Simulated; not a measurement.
**Charge state +1 of Si_N in GaN (P6_3mc)**

Aim: the structure, spin and electronic states of Si_N in GaN (P6_3mc) with charge +1. The model is a cell of 72 host atoms with 1 N taken out and 1 Si put in.

Main program and level: unnamed code; plane-wave PAW DFT, r2SCAN; relaxation and single points of a defect supercell at fixed charge in a uniform background.

## 1. Set-up

The cell holds 72 atoms: 36 Ga, 35 N and 1 Si. Its edges and angles: a = 9.550 Å, b = 9.550 Å, c = 10.368 Å, α = 90.0°, β = 90.0°, γ = 120.0°. It derives from GaN (space group P6_3mc). Nearest the centre at fractional (0.556, 0.444, 0.438): Si35 at 0.00 Å, Ga26 at 1.95 Å, Ga58 at 1.95 Å, Ga34 at 1.95 Å, Ga33 at 1.95 Å, N28 at 3.18 Å, N32 at 3.18 Å, N60 at 3.18 Å. The cell carries charge +1.

Structure file:

```xyz
72
Lattice="9.5498 0.0000 0.0000 -4.7749 8.2704 0.0000 0.0000 0.0000 10.3677" Properties=species:S:1:pos:R:3 pbc="T T T"
Ga    1.5916    0.9189    2.5873
Ga    0.0000    1.8379    5.1792
N     1.5916    0.9189    4.5405
N     0.0000    1.8379    1.9486
Ga    1.5916    0.9189    7.7711
Ga    0.0000    1.8379   10.3630
N     1.5916    0.9189    9.7243
N     0.0000    1.8379    7.1324
Ga    0.0000    3.6757    2.5873
Ga   -1.5916    4.5947    5.1792
N     0.0000    3.6757    4.5405
N    -1.5916    4.5947    1.9486
Ga    0.0000    3.6757    7.7711
Ga   -1.5916    4.5947   10.3630
N     0.0000    3.6757    9.7243
N    -1.5916    4.5947    7.1324
Ga   -1.5916    6.4325    2.5873
Ga   -3.1833    7.3515    5.1792
N    -1.5916    6.4325    4.5405
N    -3.1833    7.3515    1.9486
Ga   -1.5916    6.4325    7.7711
Ga   -3.1833    7.3515   10.3630
N    -1.5916    6.4325    9.7243
N    -3.1833    7.3515    7.1324
Ga    4.7749    0.9189    2.5873
Ga    3.1833    1.8379    5.1792
N     4.7749    0.9189    4.5405
N     3.1833    1.8379    1.9486
Ga    4.7749    0.9189    7.7711
Ga    3.1833    1.8379   10.3630
N     4.7749    0.9189    9.7243
N     3.1833    1.8379    7.1324
Ga    3.1833    3.6757    2.5873
Ga    1.5916    4.5947    5.1792
Si    3.1833    3.6757    4.5405
N     1.5916    4.5947    1.9486
Ga    3.1833    3.6757    7.7711
Ga    1.5916    4.5947   10.3630
N     3.1833    3.6757    9.7243
N     1.5916    4.5947    7.1324
Ga    1.5916    6.4325    2.5873
Ga    0.0000    7.3515    5.1792
N     1.5916    6.4325    4.5405
N     0.0000    7.3515    1.9486
Ga    1.5916    6.4325    7.7711
Ga    0.0000    7.3515   10.3630
N     1.5916    6.4325    9.7243
N     0.0000    7.3515    7.1324
Ga    7.9582    0.9189    2.5873
Ga    6.3665    1.8379    5.1792
N     7.9582    0.9189    4.5405
N     6.3665    1.8379    1.9486
Ga    7.9582    0.9189    7.7711
Ga    6.3665    1.8379   10.3630
N     7.9582    0.9189    9.7243
N     6.3665    1.8379    7.1324
Ga    6.3665    3.6757    2.5873
Ga    4.7749    4.5947    5.1792
N     6.3665    3.6757    4.5405
N     4.7749    4.5947    1.9486
Ga    6.3665    3.6757    7.7711
Ga    4.7749    4.5947   10.3630
N     6.3665    3.6757    9.7243
N     4.7749    4.5947    7.1324
Ga    4.7749    6.4325    2.5873
Ga    3.1833    7.3515    5.1792
N     4.7749    6.4325    4.5405
N     3.1833    7.3515    1.9486
Ga    4.7749    6.4325    7.7711
Ga    3.1833    7.3515   10.3630
N     4.7749    6.4325    9.7243
N     3.1833    7.3515    7.1324
```

The host's dielectric constants go in as inputs: (5.83, 5.83, 6.02) for the electrons alone, (10.10, 10.10, 11.19) with the ions, computed on the host (DFPT, PBEsol, on the r2SCAN cell), and a cell off the functional's own equilibrium shifts the ionic part.

The cell's shortest repeat is 9.5 Å.

The total moment is held at 2 μB.

## 2. Relaxing the atoms, r2SCAN

Random displacements of about 0.05 Å break the site symmetry at the start, so that the relaxation can reach a distorted minimum if there is one. Forces are taken at one point at (¼, ¼, ¼). The cell holds 1 electron fewer than the neutral one, with a uniform background that keeps it neutral on the whole. The moment is locked at 2 μB to get this spin state; other moments, where tried, are runs of their own.

File qp1_M2.relax/input.yaml:

```yaml
crystal:
  lattice:
    - [9.54981763, 0.0, 0.0]
    - [-4.77490882, 8.27038467, 0.0]
    - [0.0, 0.0, 10.36766323]
  atoms:
    - { symbol: Ga, position: [0.22222222, 0.11111111, 0.24955312] }
    - { symbol: Ga, position: [0.11111111, 0.22222222, 0.49955312] }
    - { symbol: "N", position: [0.22222222, 0.11111111, 0.43794688] }
    - { symbol: "N", position: [0.11111111, 0.22222222, 0.18794688] }
    - { symbol: Ga, position: [0.22222222, 0.11111111, 0.74955312] }
    - { symbol: Ga, position: [0.11111111, 0.22222222, 0.99955312] }
    - { symbol: "N", position: [0.22222222, 0.11111111, 0.93794688] }
    - { symbol: "N", position: [0.11111111, 0.22222222, 0.68794688] }
    - { symbol: Ga, position: [0.22222222, 0.44444444, 0.24955312] }
    - { symbol: Ga, position: [0.11111111, 0.55555556, 0.49955312] }
    - { symbol: "N", position: [0.22222222, 0.44444444, 0.43794688] }
    - { symbol: "N", position: [0.11111111, 0.55555556, 0.18794688] }
    - { symbol: Ga, position: [0.22222222, 0.44444444, 0.74955312] }
    - { symbol: Ga, position: [0.11111111, 0.55555556, 0.99955312] }
    - { symbol: "N", position: [0.22222222, 0.44444444, 0.93794688] }
    - { symbol: "N", position: [0.11111111, 0.55555556, 0.68794688] }
    - { symbol: Ga, position: [0.22222222, 0.77777778, 0.24955312] }
    - { symbol: Ga, position: [0.11111111, 0.88888889, 0.49955312] }
    - { symbol: "N", position: [0.22222222, 0.77777778, 0.43794688] }
    - { symbol: "N", position: [0.11111111, 0.88888889, 0.18794688] }
    - { symbol: Ga, position: [0.22222222, 0.77777778, 0.74955312] }
    - { symbol: Ga, position: [0.11111111, 0.88888889, 0.99955312] }
    - { symbol: "N", position: [0.22222222, 0.77777778, 0.93794688] }
    - { symbol: "N", position: [0.11111111, 0.88888889, 0.68794688] }
    - { symbol: Ga, position: [0.55555556, 0.11111111, 0.24955312] }
    - { symbol: Ga, position: [0.44444444, 0.22222222, 0.49955312] }
    - { symbol: "N", position: [0.55555556, 0.11111111, 0.43794688] }
    - { symbol: "N", position: [0.44444444, 0.22222222, 0.18794688] }
    - { symbol: Ga, position: [0.55555556, 0.11111111, 0.74955312] }
    - { symbol: Ga, position: [0.44444444, 0.22222222, 0.99955312] }
    - { symbol: "N", position: [0.55555556, 0.11111111, 0.93794688] }
    - { symbol: "N", position: [0.44444444, 0.22222222, 0.68794688] }
    - { symbol: Ga, position: [0.55555556, 0.44444444, 0.24955312] }
    - { symbol: Ga, position: [0.44444444, 0.55555556, 0.49955312] }
    - { symbol: Si, position: [0.55555556, 0.44444444, 0.43794688] }
    - { symbol: "N", position: [0.44444444, 0.55555556, 0.18794688] }
    - { symbol: Ga, position: [0.55555556, 0.44444444, 0.74955312] }
    - { symbol: Ga, position: [0.44444444, 0.55555556, 0.99955312] }
    - { symbol: "N", position: [0.55555556, 0.44444444, 0.93794688] }
    - { symbol: "N", position: [0.44444444, 0.55555556, 0.68794688] }
    - { symbol: Ga, position: [0.55555556, 0.77777778, 0.24955312] }
    - { symbol: Ga, position: [0.44444444, 0.88888889, 0.49955312] }
    - { symbol: "N", position: [0.55555556, 0.77777778, 0.43794688] }
    - { symbol: "N", position: [0.44444444, 0.88888889, 0.18794688] }
    - { symbol: Ga, position: [0.55555556, 0.77777778, 0.74955312] }
    - { symbol: Ga, position: [0.44444444, 0.88888889, 0.99955312] }
    - { symbol: "N", position: [0.55555556, 0.77777778, 0.93794688] }
    - { symbol: "N", position: [0.44444444, 0.88888889, 0.68794688] }
    - { symbol: Ga, position: [0.88888889, 0.11111111, 0.24955312] }
    - { symbol: Ga, position: [0.77777778, 0.22222222, 0.49955312] }
    - { symbol: "N", position: [0.88888889, 0.11111111, 0.43794688] }
    - { symbol: "N", position: [0.77777778, 0.22222222, 0.18794688] }
    - { symbol: Ga, position: [0.88888889, 0.11111111, 0.74955312] }
    - { symbol: Ga, position: [0.77777778, 0.22222222, 0.99955312] }
    - { symbol: "N", position: [0.88888889, 0.11111111, 0.93794688] }
    - { symbol: "N", position: [0.77777778, 0.22222222, 0.68794688] }
    - { symbol: Ga, position: [0.88888889, 0.44444444, 0.24955312] }
    - { symbol: Ga, position: [0.77777778, 0.55555556, 0.49955312] }
    - { symbol: "N", position: [0.88888889, 0.44444444, 0.43794688] }
    - { symbol: "N", position: [0.77777778, 0.55555556, 0.18794688] }
    - { symbol: Ga, position: [0.88888889, 0.44444444, 0.74955312] }
    - { symbol: Ga, position: [0.77777778, 0.55555556, 0.99955312] }
    - { symbol: "N", position: [0.88888889, 0.44444444, 0.93794688] }
    - { symbol: "N", position: [0.77777778, 0.55555556, 0.68794688] }
    - { symbol: Ga, position: [0.88888889, 0.77777778, 0.24955312] }
    - { symbol: Ga, position: [0.77777778, 0.88888889, 0.49955312] }
    - { symbol: "N", position: [0.88888889, 0.77777778, 0.43794688] }
    - { symbol: "N", position: [0.77777778, 0.88888889, 0.18794688] }
    - { symbol: Ga, position: [0.88888889, 0.77777778, 0.74955312] }
    - { symbol: Ga, position: [0.77777778, 0.88888889, 0.99955312] }
    - { symbol: "N", position: [0.88888889, 0.77777778, 0.93794688] }
    - { symbol: "N", position: [0.77777778, 0.88888889, 0.68794688] }
  host:
    repeats: [3, 3, 2]
    atoms:
      - { symbol: Ga, position: [0.66666667, 0.33333333, 0.49910624] }
      - { symbol: Ga, position: [0.33333333, 0.66666667, 0.99910624] }
      - { symbol: "N", position: [0.66666667, 0.33333333, 0.87589376] }
      - { symbol: "N", position: [0.33333333, 0.66666667, 0.37589376] }
total_charge: 1
basis:
  ecutwfc: 500
  xc_grid: 2
hamiltonian:
  xc: r2scan
  pseudopotentials: { kind: paw, paw: { folder: soft_1 } }
kpoints:
  mp_grid: { grid: [1, 1, 1], shift: [0.25, 0.25, 0.25] }
magnetization:
  spin_polarized: true
  initial_magnetization: 2
  spin_locking: { lock_magnetization: hard }
scf:
  occupations: { method: fixed }
  max_iter: 60
output:
  forces: true
  charged_corrections:
    epsilon: [5.83, 5.83, 6.02]
    static_epsilon: [10.1, 10.1, 11.19]
    defect_position: [0.555556, 0.444444, 0.437947]
relax:
  f_tol: 0.02
  max_steps: 80
  random_displacement: { amplitude: 0.05, seed: 6165 }
checkpoint:
  write: "../qp1_M2.relax.run"
  compress: false
  write_wavefunctions: true
  write_every: 100000
```

On the command line:

```bash
$ dft run input.yaml --threads 4 --pin off --max-ram 15073MiB --backend cpu --events-out ev --progress --plain --runs-dir out
```

Numbers of over 12 decimals in the logs are rounded to 6 here.

The program printed:

```text
[... repeated set-up lines and file paths are left out, and long positions are rounded to six places ...]
Warning: This run holds its total moment fixed (magnetization.spin_locking.lock_magnetization: hard) and mixes its density by anderson or broyden (scf.mixing.algorithm, typed or taken by auto). [...]
Engine: dft, x86_64-unknown-linux-gnu
Pseudopotentials: kind: paw
Pseudopotential: Ga, paw, valence charge 13, recommended cutoff 500 eV (meta_gga), soft_1/Ga.paw
Pseudopotential: N, paw, valence charge 5, recommended cutoff 500 eV (meta_gga), soft_1/N.paw
Pseudopotential: Si, paw, valence charge 4, recommended cutoff 500 eV (meta_gga), soft_1/Si.paw
Functional definition: r2SCAN
  parameter k0 = 0.174
  parameter k1 = 0.065
  parameter a1 = 4.9479
  exchange = r2scan_x(k0 = k0, k1 = k1, a1 = a1)
  correlation = r2scan_c
Crystal: 72 atoms, lattice volume = 818.845 Å³
Basis set: ecut = 500 eV, 20899 PW (Γ), exchange–correlation on 144×144×160 points (8 copies of the dense FFT grid, shifted against one another)
Bands: 396, of which v1, the nominal top of the filled ones, is band 323 counted from 1 (322 counted from 0)
Symmetry: 1 space group operations
k-points: 1
Non-local potential: Ga, projectors of the file, l = 0: 2, l = 1: 2, l = 2: 3, l = 3: 1
Non-local potential: N, projectors of the file, l = 0: 2, l = 1: 2, l = 2: 1
Non-local potential: Si, projectors of the file, l = 0: 2, l = 1: 2, l = 2: 1
PAW form: soft (Blöchl's): semilocal exchange-correlation on the pseudo side does not see the compensation charge
PAW frozen core: Ga, regenerated for the run's functional (the file was generated under x = pbe(κ = 0.804, μ = 0.219515), c = pbe(β = 0.066725))
PAW frozen core: N, regenerated for the run's functional (the file was generated under x = pbe(κ = 0.804, μ = 0.219515), c = pbe(β = 0.066725))
PAW frozen core: Si, regenerated for the run's functional (the file was generated under x = pbe(κ = 0.804, μ = 0.219515), c = pbe(β = 0.066725))
PAW one-centre angular grid: Ga, 590 points (default); XC on 160 Gauss nodes
PAW one-centre angular grid: N, 302 points (default); XC on 160 Gauss nodes
PAW one-centre angular grid: Si, 302 points (default); XC on 160 Gauss nodes
Initial density: superposition of atomic densities (chi_scale 0.1, normalization cell, long waves kept (reshape's long-wave potential 0.35 eV rms))
Starting moments: Σ|m| = 2 μB on 72 of 72 sites
Initial wavefunctions: pseudopotential atomic-orbital guess
Functional: x = r2scan, c = r2scan; τ floored in thin density (d = 2e-4 eV/Å³)
SCF iter   1: F=—  HF=-150622.866768 eV  |F-HF|=—  |Δ(HF+E_count)|=         —  Δρ=5.84e-2 (↑5.74e-2 ↓5.84e-2)  dr2=9.51e1  dr2_τ=2.28e0  dr2_m=8.21e-2  M=2.000 μB ∫|m|=2.042 μB  β_m=1.20  ethr=3.10e-3  ⟨swp⟩=5.0  Hψ=2320  notcnv=0  defer=136
preconditioner: auto → Resta (q_TF=auto, 2.623 Å⁻¹)  ε∞=4.4  [insulator: Δε(μ)=0.153 eV  Ē_g=17.815 eV  n_scr=236 (ndim 8)  ℏωp=33.0 eV  f_vac=0.000  ε∞_Penn≈4.4]
spin=Collinear: Resta preconditioning applied to the charge; magnetization (m = ρ↑ − ρ↓) channel mixes plain (no charge-response kernel on spin).
SCF iter   2: F=—  HF=-150607.364028 eV  |F-HF|=—  |Δ(HF+E_count)|=    1.55e1  Δρ=3.78e-2 (↑3.78e-2 ↓3.71e-2)  dr2=3.62e1  dr2_τ=1.14e-1  dr2_m=3.28e-2  M=2.000 μB ∫|m|=2.371 μB  β_m=1.20  ethr=3.10e-3  ⟨swp⟩=2.0  Hψ=1286  notcnv=0  defer=141  κ⁻¹=1.0e0(r=1)
SCF iter   3: F=—  HF=-150603.694320 eV  |F-HF|=—  |Δ(HF+E_count)|=    3.67e0  Δρ=1.66e-2 (↑1.59e-2 ↓1.66e-2)  dr2=5.12e0  dr2_τ=3.19e-2  dr2_m=2.38e-2  M=2.000 μB ∫|m|=2.549 μB  β_m=1.20  ethr=3.10e-3  ⟨swp⟩=3.0  Hψ=1748  notcnv=0  defer=139  κ⁻¹=8.6e-2(r=2)
SCF iter   4: F=—  HF=-150603.562802 eV  |F-HF|=—  |Δ(HF+E_count)|=   1.32e-1  Δρ=9.24e-3 (↑9.24e-3 ↓8.88e-3)  dr2=1.66e0  dr2_τ=1.44e-2  dr2_m=1.89e-3  M=2.000 μB ∫|m|=2.364 μB  β_m=1.20  ethr=7.93e-4  ⟨swp⟩=2.5  Hψ=885  notcnv=0  defer=140  κ⁻¹=1.1e-2(r=3)
SCF iter   5: F=—  HF=-150603.489195 eV  |F-HF|=—  |Δ(HF+E_count)|=   7.36e-2  Δρ=2.54e-3 (↑2.50e-3 ↓2.54e-3)  dr2=1.90e-1  dr2_τ=1.90e-3  dr2_m=3.11e-3  M=2.000 μB ∫|m|=2.222 μB  β_m=1.20  ethr=2.56e-4  ⟨swp⟩=2.0  Hψ=882  notcnv=0  defer=141  κ⁻¹=2.2e-3(r=4)
SCF iter   6: F=—  HF=-150603.532822 eV  |F-HF|=—  |Δ(HF+E_count)|=   4.36e-2  Δρ=1.83e-3 (↑1.68e-3 ↓1.83e-3)  dr2=4.71e-2  dr2_τ=2.84e-4  dr2_m=4.93e-4  M=2.000 μB ∫|m|=2.256 μB  β_m=1.20  ethr=2.94e-5  ⟨swp⟩=2.5  Hψ=1276  notcnv=0  defer=142  κ⁻¹=5.8e-4(r=5)
SCF iter   7: F=—  HF=-150603.552878 eV  |F-HF|=—  |Δ(HF+E_count)|=   2.01e-2  Δρ=1.21e-3 (↑1.21e-3 ↓1.13e-3)  dr2=2.00e-2  dr2_τ=9.56e-5  dr2_m=1.21e-4  M=2.000 μB ∫|m|=2.278 μB  β_m=1.20  ethr=7.30e-6  ⟨swp⟩=2.0  Hψ=1061  notcnv=0  defer=142  κ⁻¹=1.1e-4(r=6)
SCF iter   8: F=—  HF=-150603.561863 eV  |F-HF|=—  |Δ(HF+E_count)|=   8.98e-3  Δρ=3.20e-4 (↑3.08e-4 ↓3.20e-4)  dr2=2.06e-3  dr2_τ=1.77e-5  dr2_m=6.68e-5  M=2.000 μB ∫|m|=2.276 μB  β_m=1.20  ethr=3.09e-6  ⟨swp⟩=2.5  Hψ=1291  notcnv=0  defer=142  κ⁻¹=3.7e-5(r=7)
SCF iter   9: F=—  HF=-150603.562372 eV  |F-HF|=—  |Δ(HF+E_count)|=   5.09e-4  Δρ=1.21e-4 (↑1.12e-4 ↓1.21e-4)  dr2=2.42e-4  dr2_τ=2.61e-6  dr2_m=1.10e-5  M=2.000 μB ∫|m|=2.273 μB  β_m=1.20  ethr=3.19e-7  ⟨swp⟩=2.0  Hψ=1370  notcnv=0  defer=136  κ⁻¹=7.9e-6(r=8)
[...]
relax step   6: F+E_penalty+E_count = -150610.14933716 eV  Δ(F+E_penalty+E_count) = -1.427e-3 eV  max|allowed force component| = 2.902e-2 eV/Å  Δτ_max = 0.0088 Å  (9 SCF iters, accepted)
[...]
relax step   7: F+E_penalty+E_count = -150610.14959366 eV  Δ(F+E_penalty+E_count) = -2.565e-4 eV  max|allowed force component| = 1.108e-2 eV/Å  Δτ_max = 0.0016 Å  (8 SCF iters, accepted)
NSCF: frozen V_eff on 1 k-points
the band table was solved once a step of the walk had ended and its energy, with any forces and stress, was formed, with the checks that follow a solve (2971 applications of the Hamiltonian). They found nothing against the state; [...]
iter 1 solved again at ethr=1.20e-12 eV; its pass at ethr=3.10e-3 eV (dr2=7.74e-9 eV) is discarded
SCF iter   1: F=—  HF=-150610.149594 eV  |F-HF|=—  |Δ(HF+E_count)|=         —  Δρ=5.70e-7 (↑5.70e-7 ↓5.03e-7)  dr2=7.68e-9  dr2_τ=4.46e-11  dr2_m=2.02e-10  M=2.000 μB ∫|m|=2.221 μB  β_m=1.20  ethr=1.20e-12  ⟨swp⟩=2.0  Hψ=2847  notcnv=0
SCF iter   2: F=-150610.149594 eV  HF=-150610.149594 eV  |F-HF|=6.00e-9  |Δ(HF+E_count)|=   6.49e-9  Δρ=3.86e-7 (↑3.86e-7 ↓3.85e-7)  dr2=4.19e-9  dr2_τ=2.10e-11  dr2_m=5.29e-11  M=2.000 μB ∫|m|=2.221 μB  ethr=1.19e-12  ⟨swp⟩=3.0  Hψ=1554  notcnv=0
SCF 8 converged in 2 iterations: F = -150610.149594 eV  dr2 = 4.19e-9
NSCF: frozen V_eff on 1 k-points
the band table was solved once a step of the walk had ended and its energy, with any forces and stress, was formed, with the checks that follow a solve (2228 applications of the Hamiltonian). They found nothing against the state; [...]
SCF converged after 2 iterations
Stability not checked: this state was not tested for a lower state beside it, because the mixer in use, unlike msr1, does not test its closes by its own steps (another_mixer; see scf.mixing.algorithm and scf.lower_state_search)
Magnetization: 2.0000 μB (324.0000 up, 322.0000 down)
Absolute magnetization: 2.2230 μB (∫|ρ↑−ρ↓|, with the PAW one-centre terms)
Spin contamination: 0.0090 ħ² per cell (⟨S²⟩ above its minimum at these occupations)
Per-site moments (μB) at R_I (Å): [(-0.000223153, 0.799840), (-0.00029252, 0.800258), (0.00136179, 0.783073), [... 69 left out ...]
Free energy (F): -150610.149594 eV
Harris-Foulkes:  -150610.149594 eV  (|F-HF|=6.00e-9)
Internal energy: -150610.149594 eV  (E = F + TS)
E sigma→0 (E₀):  -150610.149594 eV
Fermi energy:    10.009553 (↑ 9.952505, ↓ 10.009553) eV
--- Per-component energies (eV) ---
  E_band       = -471.088885
  E_kinetic    = 8574.345452
  E_local      = -51388.137159  (includes V_loc(G=0)·N_el)
  E_nonlocal   = -1923.796070
  E_hartree    = 32621.405864
  E_xc         = -4164.646536
  E_vxc        = -5008.050853  (∫ρ·V_xc dr)
  E_paw        = -77470.282504  (= ΣΔE_a)
  E_vpaw       = -16240.082009  (= ΣTr[D̂ρ^β])
  E_aug_tail   = 0.000945  (compensation charges beyond the density's cutoff)
  E_vtau       = 271.818913  (kinetic-family band-sum trace: ∫τ·v_τ [+ j·A + Jᵃ·Aᵃ] dr)
  E_ewald      = -56834.418033
  E_core_change = -24.621553  (= ΣΔE_core)
  E_smearing   = -0.000000  (= −TS)
  E_closure    = -0.000000  (closes the sum)
  E_deformation_potential = 18.266521  (in the stress; not in F)
  Σ components = -150610.149594   (vs F -150610.149594, Δ=0.00e0)
--- Forces (eV/Å), atoms counted from 1 ---
  atom   1  Ga     0.00123955    -0.00154168     0.00146584
  atom   2  Ga     0.00141060    -0.00218684    -0.00005340
  [... 23 atoms left out ...]
  atom  26  Ga    -0.00371873     0.00723018    -0.00011775
  [... 1 atom left out ...]
  atom  28  N      0.00006296    -0.00290778     0.00310993
  [... 3 atoms left out ...]
  atom  32  N      0.00177715    -0.00272185    -0.00089511
  atom  33  Ga     0.00387626     0.00858671    -0.00564686
  atom  34  Ga    -0.00565690    -0.00049174    -0.00479023
  atom  35  Si     0.00209652    -0.00531315     0.00833731
  atom  36  N      0.00036984    -0.00005127     0.00134820
  [... 21 atoms left out ...]
  atom  58  Ga     0.00197830    -0.00316669    -0.01101339
  [... 1 atom left out ...]
  atom  60  N     -0.00124819    -0.00209101    -0.00275362
  [... 3 atoms left out ...]
  atom  64  N     -0.00104866     0.00037108     0.00270992
  [... 8 atoms left out ...]
  max |Σ_I F_I| component: 5.42e-3 eV/Å
--- Charged-cell corrections in eV (Makov–Payne, q = +1.000 e, ε = [10.100, 10.100, 11.190]) ---
  F (periodic)     = -150610.149594  (uncorrected; the corrections below are reported, never added to it)
  E_corr1          = +0.209877  (monopole, q²α_M/2ε̄L, of the cell on which ε is isotropic)
  F Makov-Payne    = -150609.939717  (F + E_corr1; no measured alignment; for a localised charge, not one spread in a band: unchecked)
  no potential alignment in this run, which stands beside a crystal: run the host's input off dft write-host-input, and read the two finished runs by dft place-levels (neither reads a slab, a wire or a sheet, whose cell leaves a vacuum)
--- Band table (eV) ---
  k-point 0 ↑: bands = ["-7.0984", "-6.8968", "-6.8880", "-6.8077", [... 388 left out ...] "18.8408", "18.8951", "18.9662", "19.0607"]
  k-point 0 ↓: bands = ["-7.0619", "-6.8560", "-6.8497", "-6.7657", [... 388 left out ...] "18.8845", "18.9503", "19.0208", "19.1265"]
--- Relaxed structure (7 steps of the walk, 7 accepted, 0 SCFs on fresh bases) ---
  F+E_penalty+E_count = -150610.14959366 eV   max|allowed force component| = 1.108e-2 eV/Å
  atoms:
    - { symbol: Ga, position: [0.220613, 0.109269, 0.249432] }
    - { symbol: Ga, position: [0.109202, 0.221052, 0.500410] }
    [... 23 atoms left out ...]
    - { symbol: Ga, position: [0.423662, 0.191431, 0.507696] }
    [... 1 atom left out ...]
    - { symbol: N, position: [0.439872, 0.213977, 0.179959] }
    [... 3 atoms left out ...]
    - { symbol: N, position: [0.441458, 0.216866, 0.693816] }
    - { symbol: Ga, position: [0.554320, 0.441586, 0.209254] }
    - { symbol: Ga, position: [0.426681, 0.574456, 0.512305] }
    - { symbol: Si, position: [0.556228, 0.444759, 0.433121] }
    - { symbol: N, position: [0.441619, 0.557518, 0.181746] }
    [... 21 atoms left out ...]
    - { symbol: Ga, position: [0.807603, 0.576616, 0.509882] }
    [... 1 atom left out ...]
    - { symbol: N, position: [0.783101, 0.558227, 0.181490] }
    [... 3 atoms left out ...]
    - { symbol: N, position: [0.783955, 0.558993, 0.695650] }
    [... 8 atoms left out ...]
```

Elapsed: 7 min, on 4 threads of Intel Xeon 6975P-C (Granite Rapids), shared host; peak memory 5 GiB; 27 min of CPU time.

[end of part 1 of 2]

[Logs are printed without paths, hosts, clocks, repeated set-up lines and the standing remarks that a program may print on its own settings, such as how far it seeks lower states.]

[Hosts, paths, dates, database ids (printed as entryN), source tags and the programs' standing remarks are cut or masked in the printed files.]

[A defect's name tells the site on which it was built; relaxed atoms can leave that site.]

[For some hosts the program warned that the k-mesh of the response run may be too coarse for force constants and the static dielectric constant; such warnings are not shown here.]
